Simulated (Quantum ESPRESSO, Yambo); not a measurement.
# Excitons of ZrS2 (P-3m1): kernels and approximations, part 3 of 4

Aim: follow the lowest exciton of ZrS2 (P-3m1) as the mesh is refined.

Quantum ESPRESSO 7.5 and Yambo 5.3.0; PBE and many-body steps on it, plane waves. Known limits of the many-body steps: not at the basis limit; no spin-orbit coupling; bindings not settled in the k mesh.

So far. Step 11 (Finite momentum (q 3)): The lowest state lies at 2.556 eV.

### Step 12. RPA with local fields (no direct term)

Level of this step: Bethe-Salpeter equation on PBE with a scissors shift, plane waves, norm-conserving pseudopotentials (Yambo).

The input, bse10.in:

```
optics
bss
bse
em1s
dipoles
rim_cut
RandQpts= 1000000
RandGvec= 1 RL
Chimod= "HARTREE"
BSKmod= "HARTREE"
BSEmod= "resonant"
BSSmod= "h"
BSENGexx= 30 Ry
BSENGBlk= 6 Ry
% BSEQptR
 1 | 1 |
%
% BSEBands
 7 | 17 |
%
% BEnRange
 0 | 8 | eV
%
% BDmRange
 0.1 | 0.1 | eV
%
BEnSteps= 161
% BLongDir
 1 | 0 | 0 |
%
% BndsRnXs
 1 | 46 |
%
NGsBlkXs= 6 Ry
% LongDrXs
 1 | 1 | 1 |
%
% KfnQP_E
 1.225 | 1.0 | 1.0 |
%
BSHayTrs= -0.02
```

On the command line:

```
OMP_NUM_THREADS=1 mpirun -n 4 yambo -F bse10.in -J bse10,bse3_W -C bse10 > bse10.log
```

Output:

```text
 Yambo, version 5.3.0

 [02] CORE Variables Setup
 =========================

  [... cell, symmetries and grids as in the set-up ...]

  [02.05] Energies & Occupations
  ==============================

  [X] === General ===
  [X] Electronic Temperature                        :  0.000000  0.000000 [eV K]
  [X] Bosonic    Temperature                        :  0.000000  0.000000 [eV K]
  [X] Finite Temperature mode                       : no
  [X] El. density                                   :  0.33666E+24 [cm-3]
[...]
[08.02] BSE solver(s) @q1
  =========================

  [08.03] Haydock Solver in the optics basis @q1 using the hermitian scheme
  =========================================================================

  Accuracy (requested)      : -0.020000 [o/o]

  [WARNING] [EPS_extend] Possible inaccuracy in the EPS prolungation

  [WARNING] [EPS_extend] Possible inaccuracy in the EPS prolungation

  [WARNING] [EPS_extend] Possible inaccuracy in the EPS prolungation

[...]
[WARNING] [EPS_extend] Possible inaccuracy in the EPS prolungation

  [WARNING] [EPS_extend] Possible inaccuracy in the EPS prolungation
  Iterations                :  112

 [11] Game Over & Game summary
```

Numbers from this step:

```
transitions in the window           : 4320
direct gap of the transition levels : 2.853 eV
```

The ε₂ has structure finer than the step of the table below, so its rows give means over 0.25 eV, whole bins alone (the curve runs from 0 to 8 eV). Peaks (eV: height): BSE 2.950: 13.0, 3.550: 34.0, 6.550: 11.7; no electron-hole interaction 2.950: 16.0, 3.500: 36.8, 6.500: 13.2.

Field along x; broadening 0.1 eV; transition window only. Limits: finite bands, cutoff and mesh; no spin-orbit coupling. ε₂ against photon energy; means over each step:

| photon energy (eV) | BSE | no electron-hole interaction |
| --- | --- | --- |
| 0.25 | 0.0966 | 0.104 |
| 0.50 | 0.111 | 0.121 |
| 0.75 | 0.130 | 0.142 |
| 1.00 | 0.155 | 0.170 |
| 1.25 | 0.189 | 0.209 |
| 1.50 | 0.237 | 0.264 |
| 1.75 | 0.309 | 0.349 |
| 2.00 | 0.427 | 0.491 |
| 2.25 | 0.653 | 0.770 |
| 2.50 | 1.23 | 1.52 |
| 2.75 | 4.43 | 5.89 |
| 3.00 | 10.2 | 12.4 |
| 3.25 | 8.74 | 12.1 |
| 3.50 | 26.4 | 31.4 |
| 3.75 | 22.7 | 17.8 |
| 4.00 | 8.37 | 7.05 |
| 4.25 | 4.43 | 3.68 |
| 4.50 | 2.57 | 2.36 |
| 4.75 | 3.30 | 3.48 |
| 5.00 | 5.36 | 5.12 |
| 5.25 | 7.08 | 7.16 |
| 5.50 | 7.36 | 7.55 |
| 5.75 | 5.67 | 6.08 |
| 6.00 | 6.28 | 7.51 |
| 6.25 | 8.04 | 10.2 |
| 6.50 | 10.6 | 12.3 |
| 6.75 | 9.49 | 9.50 |
| 7.00 | 8.94 | 9.48 |
| 7.25 | 10.1 | 9.80 |
| 7.50 | 9.03 | 7.16 |
| 7.75 | 7.48 | 6.23 |

### Step 13. Negative scissors

The input, bse11.in:

```
optics
bss
bse
em1s
dipoles
rim_cut
RandQpts= 1000000
RandGvec= 1 RL
Chimod= "HARTREE"
BSKmod= "SEX"
BSEmod= "resonant"
BSSmod= "d"
BSENGexx= 30 Ry
BSENGBlk= 6 Ry
% BSEQptR
 1 | 1 |
%
% BSEBands
 10 | 14 |
%
% BEnRange
 0 | 6 | eV
%
% BDmRange
 0.1 | 0.1 | eV
%
BEnSteps= 121
% BLongDir
 1 | 0 | 0 |
%
% BndsRnXs
 1 | 46 |
%
NGsBlkXs= 6 Ry
% LongDrXs
 1 | 1 | 1 |
%
% KfnQP_E
 -3.0 | 1.0 | 1.0 |
%
WRbsWF
```

On the command line:

```
OMP_NUM_THREADS=1 mpirun -n 4 yambo -F bse11.in -J bse11,bse3_W -C bse11 > bse11.log
```

Output:

```text
 Yambo, version 5.3.0

 [02] CORE Variables Setup
 =========================

  [... cell, symmetries and grids as in the set-up ...]

  [02.05] Energies & Occupations
  ==============================

  [X] === General ===
  [X] Electronic Temperature                        :  0.000000  0.000000 [eV K]
  [X] Bosonic    Temperature                        :  0.000000  0.000000 [eV K]
  [X] Finite Temperature mode                       : no
  [X] El. density                                   :  0.33666E+24 [cm-3]
  [X] Fermi Level                                   :  6.440968 [eV]

  [X] === Gaps and Widths ===
  [X] Conduction Band Min                           :  1.069428 [eV]
  [X] Valence Band Max                              :  0.000000 [eV]
  [X] Filled Bands                                  :  12
  [X] Empty Bands                                   :   13   87
  [X] Direct Gap                                    :  1.627830 [eV]
  [X] Direct Gap localized at k                     :  1
  [X] Indirect Gap                                  :  1.069428 [eV]
  [X] Indirect Gap between kpts                     :   1  12
  [X] Last valence band width                       :  1.702108 [eV]
  [X] 1st conduction band width                     :  1.263477 [eV]

 [03] Transferred momenta grid and indexing
 ==========================================

 IBZ Q-points                                      :  24
 BZ  Q-points                                      :  144

 K/Q-points units:
 rlu = crystal or reduced units; cc = cartesian coordinates; iku = interal k-units

 Q [ 1]         [rlu]:  0.000000  0.000000  0.000000
 Q [ 2]         [rlu]:  0.000000  0.000000  0.250000
 Q [ 3]         [rlu]:  0.000000  0.000000 -0.500000
[...]
[K+QP] Finite Temperature mode                    : no
  [K+QP] El. density                                :  0.33666E+24 [cm-3]
  [K+QP] Fermi Level                                : -0.995390 [eV]

  [K+QP] === Gaps and Widths ===
  [K+QP] Conduction Band Min                        : -0.995390 [eV]
  [K+QP] Valence Band Max                           : -0.995390 [eV]
  [K+QP] Filled Bands                               :   9
  [K+QP] Metallic Bands                             :  10  14
  [K+QP] Empty Bands                                :   15   87

  [K+QP] === Metallic Characters ===
  [K+QP] N of el / N of met el                      :  24.00000   5.64611
  [K+QP] Average metallic occ.                      :  0.282305

  [WARNING] [K+QP] Metallic system

  Eqp @ K [ 1]
  -47.96465 -26.02236 -25.87444 -25.87444 -11.53106 -10.13628  -3.16153  -1.73147
  -1.731474  0.953801  0.953801  0.995390 -0.376780 -0.376780  0.465304  3.037599
    3.03760   3.80828   3.94123   7.61447   7.61447   9.75243  10.82428  11.93765
  Eqp @ K [ 2]
[...]
Eqp @ K [ 3]
[...]
Eqp @ K [ 8]
[...]
Eqp @ K [ 9]
[...]
[... 21 further rows ...]
  -1.353218 -1.039801 -0.866660 -0.242624 -0.069298  0.902103  1.402363  2.951354
   4.089258  5.231710  6.623894  7.517366  7.680044  8.166176  9.115161  9.937133

 [06] Dipoles
 ============

  [06.01] Setup: observables and procedures
  =========================================

  [WARNING] [x,Vnl] slows the Dipoles computation. To neglect it rename the ns.kb_pp file

  [WARNING] [r,Vnl^pseudo] included in position and velocity dipoles.

  [WARNING] In case H contains other non local terms, these are neglected

 [07] Static Dielectric Matrix
 =============================

    [08.01.05.02] Main kernel loop
    ==============================

    [08.01.05.03] Wave-Function Phases
    ==================================

    [BSE] WF phases found       :  75.27778 [o/o]

   [08.01.06] BSE solver(s) @q1
   ============================

   [08.01.07] Diago Solver @q1
   ===========================

 [11] Game Over & Game summary
```

The run ended normally, though the input holds a fault or crude settings.

The fault put into this input: negative scissors.

### Step 14. Empty states on the mesh, 9×9×6 mesh, 31 bands

This step: Quantum ESPRESSO 7.5; DFT, PBE, plane waves, norm-conserving pseudopotentials.

The input, pw.in:

```
&control
  calculation = 'nscf'
  prefix = 'x'
  outdir = 'o'
  pseudo_dir = 'pseudo'
/
&system
  ibrav = 0
  nat = 3
  ntyp = 2
  ecutwfc = 58.0
  nbnd = 31
  force_symmorphic = .true.
/
&electrons
  conv_thr = 1e-9
  electron_maxstep = 80
  diago_full_acc = .true.
  diago_thr_init = 5e-6
/
ATOMIC_SPECIES
  Zr 91.224 Zr.upf
  S 32.06 S.upf
CELL_PARAMETERS angstrom
  3.6913825498 0.0000000000 0.0000000000
  -1.8456912749 3.1968310632 0.0000000000
  0.0000000000 0.0000000000 6.0410770100
ATOMIC_POSITIONS crystal
  Zr 0.0000000000 0.0000000000 0.0000000000
  S 0.6666666667 0.3333333333 0.7620900300
  S 0.3333333333 0.6666666667 0.2379099700
K_POINTS automatic
  9 9 6 0 0 0
```

On the command line:

```
OMP_NUM_THREADS=1 mpirun -n 4 pw.x -nk 4 -in pw.in > pw.out
```

Output:

```text
[banner, memory and clock lines left out]
Program PWSCF v.7.5 starts

     Atomic positions and unit cell read from directory:
     o/x.save/

     Message from routine setup:
     using ibrav=0 with symmetry is DISCOURAGED, use correct ibrav instead

     G-vector sticks info

     bravais-lattice index     =            0
     lattice parameter (alat)  =       6.9757  a.u.
     unit-cell volume          =     481.0827 (a.u.)^3
     number of atoms/cell      =            3
     number of atomic types    =            2
     number of electrons       =        24.00
[...]
k = 0.0000 0.0000 0.1018 (  3604 PWs)   bands (ev):

[...]
19.7779  20.0541  20.5982  20.5982  22.3419  22.3419  22.9109

          k = 0.0000 0.0000 0.2037 (  3616 PWs)   bands (ev):

[...]
3.7345   5.3441   6.3262   6.3262   8.0497   8.0497   9.1787  11.6942
    11.6942  12.6389  13.3807  16.1854  16.1854  16.1982  19.1471  19.3015
    19.3015  20.1968  20.1968  20.2012  23.3522  23.3523  23.5922

          k = 0.0000 0.0000-0.3055 (  3616 PWs)   bands (ev):

     [... further k-points ...]

     highest occupied, lowest unoccupied level (ev):     6.4891    7.5394

     XML data file, pseudopotentials, collected wavefunctions
```

Elapsed: 13 s, on 4 MPI ranks; peak memory 0.24 GiB.

Numbers from this step:

* gap: 1.050 eV
* k of the valence top: 0, 0.1111, 0
* k of the conduction bottom: 0, 0.4444, -0.5
* least direct gap: 1.628 eV
* k points computed: 62
* lowest point of the top converged band, above the valence top: 16.42 eV

On this mesh the gap is 1.050 eV.

### Step 15. Conversion and set-up

This step: Yambo 5.3.0; conversion and set-up on PBE, plane waves, norm-conserving pseudopotentials.

On the command line:

```
(cd o/x.save; p2y > p2y.log; mv SAVE ../..); yambo > setup.log
```

Output:

```text
 Yambo, version 5.3.0

 [02] CORE Variables Setup
 =========================

  [02.01] Unit cells
  ==================

  Cell kind             :  HCP
  Atoms in the cell     :  Zr  S
  number of Zr atoms    :  1
  number of S  atoms    :  2

  List of atomic masses
  Mass of Zr    :  91.22400
  Mass of S     :  32.06000

  List of atomic coordinates    : [cc]
  Zr1       :  0.000000  0.000000  0.000000  order 1
  S1       :  3.487851  2.013712  8.700005  order 2
  S2       : -0.34879E-09   4.0274       2.7160      order 3

[...]
Q [ 1]         [rlu]:  0.000000  0.000000  0.000000
 Q [ 2]         [rlu]:  0.000000  0.000000  0.166667
 Q [ 3]         [rlu]:  0.000000  0.000000  0.333333
[...]
Q [ 8]         [rlu]: -0.63296E-18  0.11111     -0.50000
 Q [ 9]         [rlu]: -0.12659E-17  0.22222       0.0000
 Q [10]         [rlu]: -0.12659E-17  0.22222      0.16667
     [... 38 further rows ...]
 Q [49]         [rlu]: -0.63296E-18  0.11111     -0.16667
 Q [50]         [rlu]: -0.63296E-18  0.11111     -0.33333

 Remaining 12 points informations can be written running with -fatlog

  [03.01] X indexes
  =================

   [03.01.01] Sigma indexes
   ========================

 [06] Game Over & Game summary
```

### Step 16. k mesh (9×9×6)

This step: Bethe-Salpeter equation on PBE with a scissors shift, plane waves, norm-conserving pseudopotentials.

The input, bse13.in:

```
optics
bss
bse
em1s
dipoles
rim_cut
RandQpts= 1000000
RandGvec= 1 RL
Chimod= "HARTREE"
BSKmod= "SEX"
BSEmod= "resonant"
BSSmod= "d"
BSENGexx= 30 Ry
BSENGBlk= 4 Ry
% BSEQptR
 1 | 1 |
%
% BSEBands
 10 | 15 |
%
% BEnRange
 0 | 6 | eV
%
% BDmRange
 0.1 | 0.1 | eV
%
BEnSteps= 121
% BLongDir
 1 | 0 | 0 |
%
% BndsRnXs
 1 | 31 |
%
NGsBlkXs= 4 Ry
% LongDrXs
 1 | 1 | 1 |
%
% KfnQP_E
 1.225 | 1.0 | 1.0 |
%
WRbsWF
```

On the command line:

```
OMP_NUM_THREADS=1 mpirun -n 4 yambo -F bse13.in -J bse13 -C bse13 > bse13.log
```

Output:

```text
 Yambo, version 5.3.0

 [02] CORE Variables Setup
 =========================

  [... cell, symmetries and grids as in the set-up ...]

  [02.05] Energies & Occupations
  ==============================

  [X] === General ===
  [X] Electronic Temperature                        :  0.000000  0.000000 [eV K]
  [X] Bosonic    Temperature                        :  0.000000  0.000000 [eV K]
  [X] Finite Temperature mode                       : no
  [X] El. density                                   :  0.33666E+24 [cm-3]
[...]
[08.01.04] Independent Particles properties @q1
   ===============================================

   ==========================================================

   [BSE] Exchange components :  1327
   [BSE] Correlation components :    73   451

    [08.01.05.01] Screened interaction header I/O
    =============================================

    [08.01.05.02] Main kernel loop
    ==============================

    [08.01.05.03] Wave-Function Phases
    ==================================

    [BSE] WF phases found       :  88.08244 [o/o]

   [08.01.06] BSE solver(s) @q1
   ============================

   [08.01.07] Diago Solver @q1
   ===========================

 [11] Game Over & Game summary
```

Numbers from this step:

* transitions in the window: 4374
* direct gap of the transition levels: 2.853 eV
* lowest state: 2.647 eV
* first strong exciton (over a fiftieth of the strongest listed): 2.654 eV
* binding of the lowest state below the direct gap: 0.2055 eV
* Coulomb term of one mesh cell: 0.1474 eV

The binding is 1.4 times the screened Coulomb term of one mesh cell (0.15 eV), so it is not shown settled.

The lowest state lies at 2.647 eV, 0.205 eV under the direct gap.

The window of bands is narrower than in the first exciton run, so this row is not like for like with it.

### Step 17. Empty states on the mesh, 12×12×6 mesh, 31 bands

This step: Quantum ESPRESSO 7.5; DFT, PBE, plane waves, norm-conserving pseudopotentials.

pw.in, as its differences from that of step 14:

```diff
@@ -32,2 +32,2 @@
 K_POINTS automatic
-  9 9 6 0 0 0
+  12 12 6 0 0 0
```

On the command line:

```
OMP_NUM_THREADS=1 mpirun -n 4 pw.x -nk 4 -in pw.in > pw.out
```

Output:

```text
[banner, memory and clock lines left out]
Program PWSCF v.7.5 starts

     Atomic positions and unit cell read from directory:
     o/x.save/

     Message from routine setup:
     using ibrav=0 with symmetry is DISCOURAGED, use correct ibrav instead

     G-vector sticks info

     bravais-lattice index     =            0
     lattice parameter (alat)  =       6.9757  a.u.
     unit-cell volume          =     481.0827 (a.u.)^3
     number of atoms/cell      =            3
     number of atomic types    =            2
     number of electrons       =        24.00
[...]
3        S      tau(   3) = (  -0.0000000   0.5773503   0.3893480  )

     number of k points=   100

     Number of k-points >= 100: set verbosity='high' to print them.

     Dense  grid:    28651 G-vectors     FFT dimensions: (  36,  36,  60)

     The potential is recalculated from file :
     o/x.save/charge-density

     Starting wfcs are   18 randomized atomic wfcs +   13 random wfcs

     Band Structure Calculation

     End of band structure calculation

     Number of k-points >= 100: set verbosity='high' to print the bands.

     highest occupied, lowest unoccupied level (ev):     6.4798    7.5104

     XML data file, pseudopotentials, collected wavefunctions
```

Elapsed: 20 s, on 4 MPI ranks; peak memory 0.24 GiB; 80 s of CPU time.

This step gave:

* gap: 1.031 eV
* k of the valence top: 0, 0.0833, 0
* k of the conduction bottom: 0, -0.5, -0.5
* least direct gap: 1.628 eV
* k points computed: 100
* lowest point of the top converged band, above the valence top: 16.43 eV

On this mesh the gap is 1.031 eV.

[end of part 3 of 4]

[Paths, hosts, dates, memory and timing lines, banners, echoed tables and standing remarks are left out of the program output.]

[Logs are printed without paths, hosts, clocks, repeated set-up lines and the standing remarks that a program may print on its own settings, such as how far it seeks lower states.]

[Runs of the session that timed out or met a known fault of the program may be left out.]

[Hosts, paths, dates, database ids (printed as entryN), source tags and the programs' standing remarks are cut or masked in the printed files.]
